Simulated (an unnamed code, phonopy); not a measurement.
# CdO (Monteponite, Fm-3m): thermal expansion from first principles, part 2 of 4

Aim: the lattice, expansion, heat capacity and bulk modulus of CdO (Monteponite) as it warms.

Measurements to reproduce:
- heat capacity C_P per formula unit 43.7 J/mol/K near room temperature (given in “High-Throughput Prediction of Finite-Temperature Properties using the Quasi-Harmonic Approximation”, 2016, arXiv:1603.06924)

unnamed code; DFT PBEsol, scalar-relativistic, plane waves, PAW (the session's first sound run).

So far. Step 2 (A first coarse run): The start is under -0.75 GPa at this level and looks like a metal on this mesh. Step 4 (Tight relaxation): The residual pressure is -0.0018 GPa, small enough for phonons.

### Step 5. The quasi-harmonic study, functional PBEsol

The study relaxes the crystal at several strains, solves the phonons on some of them and minimises the free energy at each temperature (static energy, vibrations, the electrons in a metal, and PV under a set pressure); the q-mesh sets how far the force constants reach.

Contents of input.yaml:

```yaml
crystal:
  lattice:
    - [0.0, 2.3450557357, 2.3450557357]
    - [2.3450557357, 0.0, 2.3450557357]
    - [2.3450557357, 2.3450557357, 0.0]
  atoms:
    - { symbol: Cd, position: [0.0, 0.0, 0.0] }
    - { symbol: O, position: [0.5, 0.5, 0.5] }
kpoints:
  mp_grid: { grid: [16, 16, 16] }
hamiltonian:
  xc: pbesol
scf:
  occupations: { method: methfessel_paxton, width: 0.2 }
  lower_state_search: "off"
output:
  eigenvalues: true
phonons:
  method: dfpt
  qmesh: [4, 4, 4]
  temperatures: { t_max: 1200.0, t_step: 50 }
  thermal_expansion: {}
```

Run with:

```console
> dft run input.yaml --threads 8 --pin off --max-ram 16384MiB --backend cpu --events-out ev --progress --plain --runs-dir out
```

Numbers of over 12 decimals in the logs are rounded to 6 here.

The program printed:

```text
[...]
Crystal: 2 atoms, lattice volume = 25.792 Å³
Basis set: ecut = 487.2 eV, 609 PW (Γ), exchange–correlation on 48×48×48 points (8 copies of the dense FFT grid, shifted against one another)
Bands: 17, of which v1, the nominal top of the filled ones, is band 13 counted from 1 (12 counted from 0)
Symmetry: 48 space group operations
[...]
k-points: 145 of 4096
[...]
SCF iter   1: F=—  HF=-8744.504994 eV  |F-HF|=—  |Δ(HF+E_count)|=         —  Δρ=1.61e-2  dr2=5.74e-2  ethr=1.77e-3  ⟨swp⟩=4.2  Hψ=10371  notcnv=0
[...]
SCF iter   8: F=-8744.490267 eV  HF=-8744.490267 eV  |F-HF|=3.64e-12  |Δ(HF+E_count)|=  5.46e-12  S|Δr|=    0.00e0  Δρ=4.24e-8  dr2=2.55e-13  ethr=1.00e-12  ⟨swp⟩=4.9  Hψ=8473  notcnv=0
SCF 1 converged in 8 iterations: F = -8744.490267 eV  dr2 = 2.55e-13
[...]
relax step   1: F+E_penalty+E_count = -8744.49026741 eV  Δ(F+E_penalty+E_count) = +0.000e0 eV  max|allowed force component| = 1.098e-29 eV/Å  Δτ_max = 0.0000 Å  (8 SCF iters, accepted)
SCF converged after 8 iterations
[...]
Free energy (F): -8744.490267 eV
[...]
Internal energy: -8744.493140 eV  (E = F + TS)
E sigma→0 (E₀):  -8744.490986 eV
Entropy (-TS):   0.002873 eV (1.436 meV/atom)
Fermi energy:    12.692495 eV
[...]
--- Stress (GPa, compression-positive) ---
       -0.006314      -0.000000      -0.000000
       -0.000000      -0.006314       0.000000
        0.000000       0.000000      -0.006314
  P = ⅓ Tr σ = -0.0063 GPa (-0.063 kbar)
--- Band table (eV; the first three rows and the last of 145) ---
  k-point 0: bands = [... 9 lower, 6.2910, 11.2380, 11.2380, 11.2380, 12.1509, 26.9550, 29.5794, 29.5794]
  k-point 1: bands = [... 9 lower, 6.2589, 10.7567, 11.2972, 11.2972, 12.6893, 26.5645, 29.0199, 29.2140]
  k-point 2: bands = [... 9 lower, 6.1996, 10.0862, 11.4621, 11.4621, 13.5358, 25.4578, 28.3769, 28.3769]
  k-point 144: bands = [... 9 lower, 6.9101, 9.5889, 9.5889, 10.7392, 18.6215, 21.4588, 21.4588, 23.3160]
── thermal expansion: 3 new cells, 3 in all ──
thermal expansion: relaxation of cell 2
thermal expansion: relaxation of cell 3
── thermal expansion: 2 new cells, 5 in all ──
thermal expansion: relaxation of cell 4
thermal expansion: electrons of cell 4
thermal expansion: phonons of cell 4
thermal expansion: relaxation of cell 5
thermal expansion: electrons of cell 1
thermal expansion: electrons of cell 2
thermal expansion: electrons of cell 3
thermal expansion: electrons of cell 5
thermal expansion: phonons of cell 5
── thermal expansion: 7 new cells, 12 in all ──
thermal expansion: relaxation of cell 6
thermal expansion: relaxation of cell 7
thermal expansion: relaxation of cell 8
thermal expansion: relaxation of cell 9
thermal expansion: relaxation of cell 10
thermal expansion: relaxation of cell 11
thermal expansion: relaxation of cell 12
thermal expansion: electrons of cell 6
thermal expansion: electrons of cell 7
thermal expansion: electrons of cell 8
thermal expansion: electrons of cell 9
thermal expansion: electrons of cell 10
thermal expansion: electrons of cell 11
thermal expansion: electrons of cell 12
thermal expansion: phonons of cell 6
thermal expansion: phonons of cell 7
thermal expansion: phonons of cell 8
thermal expansion: phonons of cell 9
--- Relaxed structure (1 steps of the walk, 1 accepted, 0 SCFs on fresh bases) ---
  F+E_penalty+E_count = -8744.49026741 eV   max|allowed force component| = 1.098e-29 eV/Å
  atoms:
    - { symbol: Cd, position: [0.0, 0.0, 0.0] }
    - { symbol: O, position: [0.5, 0.5, 0.5] }
--- Thermal expansion: 12 cells in 3 rounds, 0 GPa ---
  no lower state was looked for at cell 4: scf.lower_state_search: off
  without vibrations: a 3.31647, b 3.31647, c 3.31647 Å, V 25.7937 Å³, B 145.05 GPa
  at 0 K: a 3.32459, b 3.32459, c 3.32459 Å, V 25.9836 Å³, B 141.03 GPa
  zero-point expansion: a +0.245, b +0.245, c +0.245, V +0.736 %
      T/K        a/Å        b/Å        c/Å       V/Å³ | expansion of a, b, c, V (1e-6/K)   | that of V in the mean from 25 °C | C_P, C_V (J/mol K of the cell) | B_T, B_S (GPa)
     0.00    3.32459    3.32459    3.32459    25.9836 |    0.00    0.00    0.00    0.00 |   27.00 |     0.000     0.000 |   141.03   141.03
   150.00    3.32709    3.32709    3.32709    26.0424 |   10.56   10.56   10.56   31.69 |   39.19 |    35.417    35.092 |   137.66   138.94
   298.15    3.33356    3.33356    3.33356    26.1945 |   14.88   14.88   14.88   44.64 |       - |    46.298    45.071 |   131.00   134.56
   400.00    3.33889    3.33889    3.33889    26.3204 |   16.44   16.44   16.44   49.32 |   47.19 |    49.117    47.175 |   125.91   131.09
   550.00    3.34765    3.34765    3.34765    26.5279 |   18.48   18.48   18.48   55.45 |   50.55 |    51.710    48.532 |   117.61   125.31
   700.00    3.35752    3.35752    3.35752    26.7633 |   20.88   20.88   20.88   62.65 |   54.04 |    53.945    49.164 |   107.98   118.48
   850.00    3.36885    3.36885    3.36885    27.0353 |   24.30   24.30   24.30   72.91 |   58.17 |    56.608    49.525 |    96.29   110.05
  1000.00    3.38248    3.38248    3.38248    27.3648 |   30.16   30.16   30.16   90.49 |   63.66 |    60.726    49.770 |    81.20    99.07
  1150.00    3.40074    3.40074    3.40074    27.8102 |   44.19   44.19   44.19  132.56 |   72.41 |    70.045    49.963 |    59.34    83.19
  1200.00    3.40913    3.40913    3.40913    28.0166 |   55.61   55.61   55.61  166.84 |   77.13 |    77.536    50.024 |    48.82    75.66
  the static fit leaves 0.002 meV an atom of the energies and, of the stresses, 0.000 GPa of each cell's largest along a strain (root mean squares over the cells), whose Pulay part it has at -0.033 GPa
  vibrations' free energy: its fit leaves 0.0013 meV an atom at the most
  the electrons' free energy at temperature is in it; its fit leaves 0.0004 meV an atom at the most
  free energies summed between the sampled wave vectors
  estimated error of the fitted expansion in any direction: up to 28.246e-6/K, at 1200 K (an estimate, not a bound: it was exceeded on models of known expansion)
  by sums over the sampled wave vectors an expansion of the volume parts by up to 20.94e-6/K
  by a static energy of one degree less an expansion of the volume parts by up to 0.68e-6/K
  the FFT grids of the static calculations differ: 24 × 24 × 24, 25 × 25 × 25
```

Run time: 31 min. Hardware: 8 threads of Arm Neoverse V1, shared host; peak memory 4.7 GiB; 3.8 h of CPU time.

This step gave:

```
pressure                                         : -0.006314 GPa
volume expansion coefficient at 298 K            : 44.64 1e-6/K
C_P at 298 K                                     : 23.15 J/mol-atom/K
entropy at 298 K                                 : 29.60 J/mol-atom/K
isothermal bulk modulus at 298 K                 : 131 GPa
Grüneisen parameter at 298 K                     : 2.047
volume at 298 K                                  : 13.10 Å³/atom
principal linear expansion coefficients at 298 K : 14.88, 14.88, 14.88 1e-6/K
```

Strained cells of the study; zero-point energy where phonons were solved; the pressures are stresses at a fixed cutoff and can carry an offset from the finite basis. Expansion cells, by row:

| cell | \|a\| (Å) | \|b\| (Å) | \|c\| (Å) | V (Å³/atom) | E - E_lowest (meV/atom) | pressure, compression positive (GPa) | gap (eV) | zero-point energy (meV/atom) |
| --- | --- | --- | --- | --- | --- | --- | --- | --- |
| 1 | 3.316 | 3.316 | 3.316 | 12.9 | 0 | -0.04 | - | - |
| 2 | 3.343 | 3.343 | 3.343 | 13.21 | 3.277 | -3.315 | - | - |
| 3 | 3.29 | 3.29 | 3.29 | 12.59 | 3.402 | 3.632 | - | - |
| 4 | 3.317 | 3.317 | 3.317 | 12.9 | 0.001 | -0.073 | - | 40.5 |
| 5 | 3.333 | 3.333 | 3.333 | 13.09 | 1.336 | -2.165 | - | 39.23 |
| 6 | 3.353 | 3.353 | 3.353 | 13.33 | 6.18 | -4.461 | - | 37.72 |
| 7 | 3.371 | 3.371 | 3.371 | 13.55 | 13.62 | -6.402 | - | 36.32 |
| 8 | 3.39 | 3.39 | 3.39 | 13.77 | 23.79 | -8.186 | - | 34.91 |
| 9 | 3.408 | 3.408 | 3.408 | 14 | 36.55 | -9.824 | - | 33.49 |
| 10 | 3.284 | 3.284 | 3.284 | 12.52 | 5.284 | 4.587 | - | - |
| 11 | 3.3 | 3.3 | 3.3 | 12.71 | 1.279 | 2.175 | - | - |
| 12 | 3.436 | 3.436 | 3.436 | 14.34 | 59.58 | -11.97 | - | - |

Quasi-harmonic; a, b, c are the run's own cell vectors. Expansion, by row:

| T (K) | a (Å) | b (Å) | c (Å) | alpha (deg) | beta (deg) | gamma (deg) | cell volume (Å³/cell) | alpha_a (1e-6/K) | alpha_b (1e-6/K) | alpha_c (1e-6/K) | alpha_V (1e-6/K) | C_P (J/mol-atom/K) | C_V (J/mol-atom/K) | S (J/mol-atom/K) | B_T (GPa) | B_S (GPa) | Grueneisen | extrapolation | fit error (1e-6/K) |
| --- | --- | --- | --- | --- | --- | --- | --- | --- | --- | --- | --- | --- | --- | --- | --- | --- | --- | --- | --- |
| 0 | 3.325 | 3.325 | 3.325 | 60 | 60 | 60 | 25.98 | 0 | 0 | 0 | 0 | 0 | 0 | 0 | 141 | 141 | - | 0 | 0 |
| 50 | 3.325 | 3.325 | 3.325 | 60 | 60 | 60 | 25.99 | 2.75 | 2.75 | 2.75 | 8.26 | 5.813 | 5.81 | 2.638 | 140.8 | 140.9 | 1.566 | 0 | 0 |
| 100 | 3.326 | 3.326 | 3.326 | 60 | 60 | 60 | 26.01 | 7.34 | 7.34 | 7.34 | 22.02 | 13.14 | 13.08 | 9.091 | 139.5 | 140.1 | 1.839 | 0 | 0.01 |
| 150 | 3.327 | 3.327 | 3.327 | 60 | 60 | 60 | 26.04 | 10.56 | 10.56 | 10.56 | 31.69 | 17.71 | 17.55 | 15.36 | 137.7 | 138.9 | 1.95 | 0 | 0.02 |
| 200 | 3.329 | 3.329 | 3.329 | 60 | 60 | 60 | 26.09 | 12.58 | 12.58 | 12.58 | 37.73 | 20.42 | 20.12 | 20.86 | 135.5 | 137.6 | 1.997 | 0 | 0.03 |
| 250 | 3.331 | 3.331 | 3.331 | 60 | 60 | 60 | 26.14 | 13.92 | 13.92 | 13.92 | 41.76 | 22.09 | 21.63 | 25.61 | 133.3 | 136.1 | 2.025 | 0 | 0.03 |
| 298.1 | 3.334 | 3.334 | 3.334 | 60 | 60 | 60 | 26.19 | 14.88 | 14.88 | 14.88 | 44.64 | 23.15 | 22.54 | 29.6 | 131 | 134.6 | 2.047 | 0 | 0.03 |
| 300 | 3.334 | 3.334 | 3.334 | 60 | 60 | 60 | 26.2 | 14.91 | 14.91 | 14.91 | 44.74 | 23.18 | 22.56 | 29.74 | 130.9 | 134.5 | 2.047 | 0 | 0.03 |
| 350 | 3.336 | 3.336 | 3.336 | 60 | 60 | 60 | 26.26 | 15.72 | 15.72 | 15.72 | 47.17 | 23.96 | 23.17 | 33.38 | 128.4 | 132.8 | 2.067 | 0 | 0.03 |
| 400 | 3.339 | 3.339 | 3.339 | 60 | 60 | 60 | 26.32 | 16.44 | 16.44 | 16.44 | 49.32 | 24.56 | 23.59 | 36.62 | 125.9 | 131.1 | 2.087 | 0 | 0.02 |
| 450 | 3.342 | 3.342 | 3.342 | 60 | 60 | 60 | 26.39 | 17.12 | 17.12 | 17.12 | 51.36 | 25.05 | 23.88 | 39.54 | 123.3 | 129.3 | 2.106 | 0 | 0.02 |
| 500 | 3.345 | 3.345 | 3.345 | 60 | 60 | 60 | 26.46 | 17.79 | 17.79 | 17.79 | 53.37 | 25.47 | 24.1 | 42.2 | 120.5 | 127.3 | 2.126 | 0 | 0.03 |
| 550 | 3.348 | 3.348 | 3.348 | 60 | 60 | 60 | 26.53 | 18.48 | 18.48 | 18.48 | 55.45 | 25.86 | 24.27 | 44.64 | 117.6 | 125.3 | 2.147 | 0 | 0.05 |
| 600 | 3.351 | 3.351 | 3.351 | 60 | 60 | 60 | 26.6 | 19.22 | 19.22 | 19.22 | 57.65 | 26.23 | 24.39 | 46.91 | 114.6 | 123.2 | 2.169 | 0 | 0.07 |
| 650 | 3.354 | 3.354 | 3.354 | 60 | 60 | 60 | 26.68 | 20.01 | 20.01 | 20.01 | 60.02 | 26.59 | 24.5 | 49.02 | 111.4 | 120.9 | 2.192 | 0 | 0.09 |
| 700 | 3.358 | 3.358 | 3.358 | 60 | 60 | 60 | 26.76 | 20.88 | 20.88 | 20.88 | 62.65 | 26.97 | 24.58 | 51.01 | 108 | 118.5 | 2.218 | 0 | 0.1 |
| 750 | 3.361 | 3.361 | 3.361 | 60 | 60 | 60 | 26.85 | 21.87 | 21.87 | 21.87 | 65.6 | 27.38 | 24.65 | 52.88 | 104.4 | 115.9 | 2.245 | 0 | 0.09 |
| 800 | 3.365 | 3.365 | 3.365 | 60 | 60 | 60 | 26.94 | 22.99 | 22.99 | 22.99 | 68.97 | 27.81 | 24.71 | 54.66 | 100.5 | 113.1 | 2.275 | 0 | 0.08 |
| 850 | 3.369 | 3.369 | 3.369 | 60 | 60 | 60 | 27.04 | 24.3 | 24.3 | 24.3 | 72.91 | 28.3 | 24.76 | 56.36 | 96.29 | 110 | 2.308 | 0 | 0.04 |
| 900 | 3.373 | 3.373 | 3.373 | 60 | 60 | 60 | 27.14 | 25.86 | 25.86 | 25.86 | 77.59 | 28.87 | 24.81 | 58 | 91.73 | 106.8 | 2.344 | 0 | 0.13 |
| 950 | 3.378 | 3.378 | 3.378 | 60 | 60 | 60 | 27.25 | 27.77 | 27.77 | 27.77 | 83.3 | 29.54 | 24.85 | 59.57 | 86.74 | 103.1 | 2.386 | 0 | 0.31 |
| 1000 | 3.382 | 3.382 | 3.382 | 60 | 60 | 60 | 27.36 | 30.16 | 30.16 | 30.16 | 90.49 | 30.36 | 24.89 | 61.11 | 81.2 | 99.07 | 2.433 | 0 | 0.55 |
| 1050 | 3.388 | 3.388 | 3.388 | 60 | 60 | 60 | 27.5 | 33.3 | 33.3 | 33.3 | 99.9 | 31.42 | 24.92 | 62.62 | 74.96 | 94.52 | 2.488 | 0 | 0.75 |
| 1100 | 3.394 | 3.394 | 3.394 | 60 | 60 | 60 | 27.64 | 37.64 | 37.64 | 37.64 | 112.9 | 32.87 | 24.95 | 64.11 | 67.8 | 89.31 | 2.554 | 0 | 0.39 |
| 1150 | 3.401 | 3.401 | 3.401 | 60 | 60 | 60 | 27.81 | 44.19 | 44.19 | 44.19 | 132.6 | 35.02 | 24.98 | 65.61 | 59.34 | 83.19 | 2.637 | 0 | 3.55 |
| 1200 | 3.409 | 3.409 | 3.409 | 60 | 60 | 60 | 28.02 | 55.61 | 55.61 | 55.61 | 166.8 | 38.77 | 25.01 | 67.17 | 48.82 | 75.66 | 2.747 | 0.01 | 28.25 |

The expansion coefficient by temperature; values in 1e-6/K:

```
temperature (K)  volume  principal 1
              0       0            0
             50    8.26         2.75
            100    22.0         7.34
            150    31.7         10.6
            200    37.7         12.6
            250    41.8         13.9
            298    44.6         14.9
            300    44.7         14.9
            350    47.2         15.7
            400    49.3         16.4
            450    51.4         17.1
            500    53.4         17.8
            550    55.5         18.5
            600    57.6         19.2
            650    60.0         20.0
            700    62.6         20.9
            750    65.6         21.9
            800    69.0         23.0
            850    72.9         24.3
            900    77.6         25.9
            950    83.3         27.8
           1000    90.5         30.2
           1050    99.9         33.3
           1100     113         37.6
           1150     133         44.2
           1200     167         55.6
```

At 298 K the volume expansion is 44.6 × 10⁻⁶/K and B_T is 131 GPa. The program raised the cutoff to 487.2 eV by itself: with no cutoff typed, the study takes about 1.16 times the default for its relaxations and scales it with the volume for the phonons.

### Step 6. Free-energy fit

This step: DFT PBEsol, scalar-relativistic, plane waves, PAW (phonopy 4.10.0).

This step gave:

```yaml
volume_expansion_coefficient_at_300_k: 44.37 1e-6/K
isothermal_bulk_modulus_at_300_k: 131.5 GPa
c_p_at_300_k: 23.23 J/mol-atom/K
grueneisen_parameter_at_300_k: 2.042
```

Energy (each curve on its own zero) against volume; values in meV/atom:

```csv
volume (Å³/atom),static,F at 0 K,F at 300 K,F at 1200 K
12.899,0,3.52,7.64,27.9
13.094,1.33,3.57,6.36,19.8
13.329,6.18,6.88,7.95,12.8
13.549,13.6,12.9,12.2,8.69
13.773,23.8,21.6,19.1,6.45
14.000,36.5,33.0,28.2,5.76
```

Phonopy-qha, vinet fit of F(V) at each temperature. Qha vinet, by row:

```
T (K)  fitted volume (Å³/atom)  alpha_V (1e-6/K)  B_T (GPa)  C_P (J/mol-atom/K)  Grueneisen
  100                       13              21.3      139.9               12.94       1.785
  150                    13.02                31      138.2               17.68       1.916
  200                    13.04             37.24      136.1               20.46       1.981
  250                    13.07             41.36      133.9               22.14       2.017
  300                     13.1             44.37      131.5               23.23       2.042
  350                    13.13             46.83      128.9               24.01       2.063
  400                    13.16             49.03      126.2               24.59       2.083
  450                    13.19             51.13      123.4               25.07       2.103
  500                    13.23             53.25      120.5               25.49       2.124
  550                    13.26             55.45      117.3               25.88       2.147
  600                     13.3             57.81        114               26.25       2.171
  650                    13.34             60.37      110.6               26.62       2.197
  700                    13.38             63.21        107               27.01       2.225
  750                    13.42             66.39      103.2               27.42       2.255
  800                    13.47             69.99      99.24               27.88       2.289
  850                    13.52              74.1      95.07               28.38       2.326
  900                    13.57             78.87      90.68               28.96       2.367
  950                    13.63             84.44      86.07               29.63       2.413
 1000                    13.69             91.05      81.23               30.43       2.463
 1050                    13.75             99.01      76.13               31.39        2.52
 1100                    13.82             108.7      70.76               32.58       2.584
```

Table of volume expansion coefficient by temperature; values in 1e-6/K:

| temperature (K) | phonopy-qha, Vinet | unnamed code's own study |
| --- | --- | --- |
| 100 | 21.3 | 22.0 |
| 150 | 31 | 31.7 |
| 200 | 37.2 | 37.7 |
| 250 | 41.4 | 41.8 |
| 300 | 44.4 | 44.7 |
| 350 | 46.8 | 47.2 |
| 400 | 49.0 | 49.3 |
| 450 | 51.1 | 51.4 |
| 500 | 53.2 | 53.4 |
| 550 | 55.5 | 55.5 |
| 600 | 57.8 | 57.6 |
| 650 | 60.4 | 60.0 |
| 700 | 63.2 | 62.6 |
| 750 | 66.4 | 65.6 |
| 800 | 70.0 | 69.0 |
| 850 | 74.1 | 72.9 |
| 900 | 78.9 | 77.6 |
| 950 | 84.4 | 83.3 |
| 1000 | 91.0 | 90.5 |
| 1050 | 99.0 | 99.9 |
| 1100 | 109 | 113 |

The fit gives a volume expansion of 44.4 × 10⁻⁶/K at 300 K, against 44.6 at 298 K from the study itself, whose static fit uses more cells.

(Continued in part 3 of 4.)

[Logs are printed without paths, hosts, clocks, repeated set-up lines and the standing remarks that a program may print on its own settings, such as how far it seeks lower states.]

[Hosts, paths, dates, database ids (printed as entryN), source tags and the programs' standing remarks are cut or masked in the printed files.]

[A step with changed settings may run another functional than the one named; its input shows which.]

[Pressures of single members of a volume series are the stress at the run's cutoff; with an incomplete basis they can lie off −dE/dV of the same runs, and they are not shown converged.]
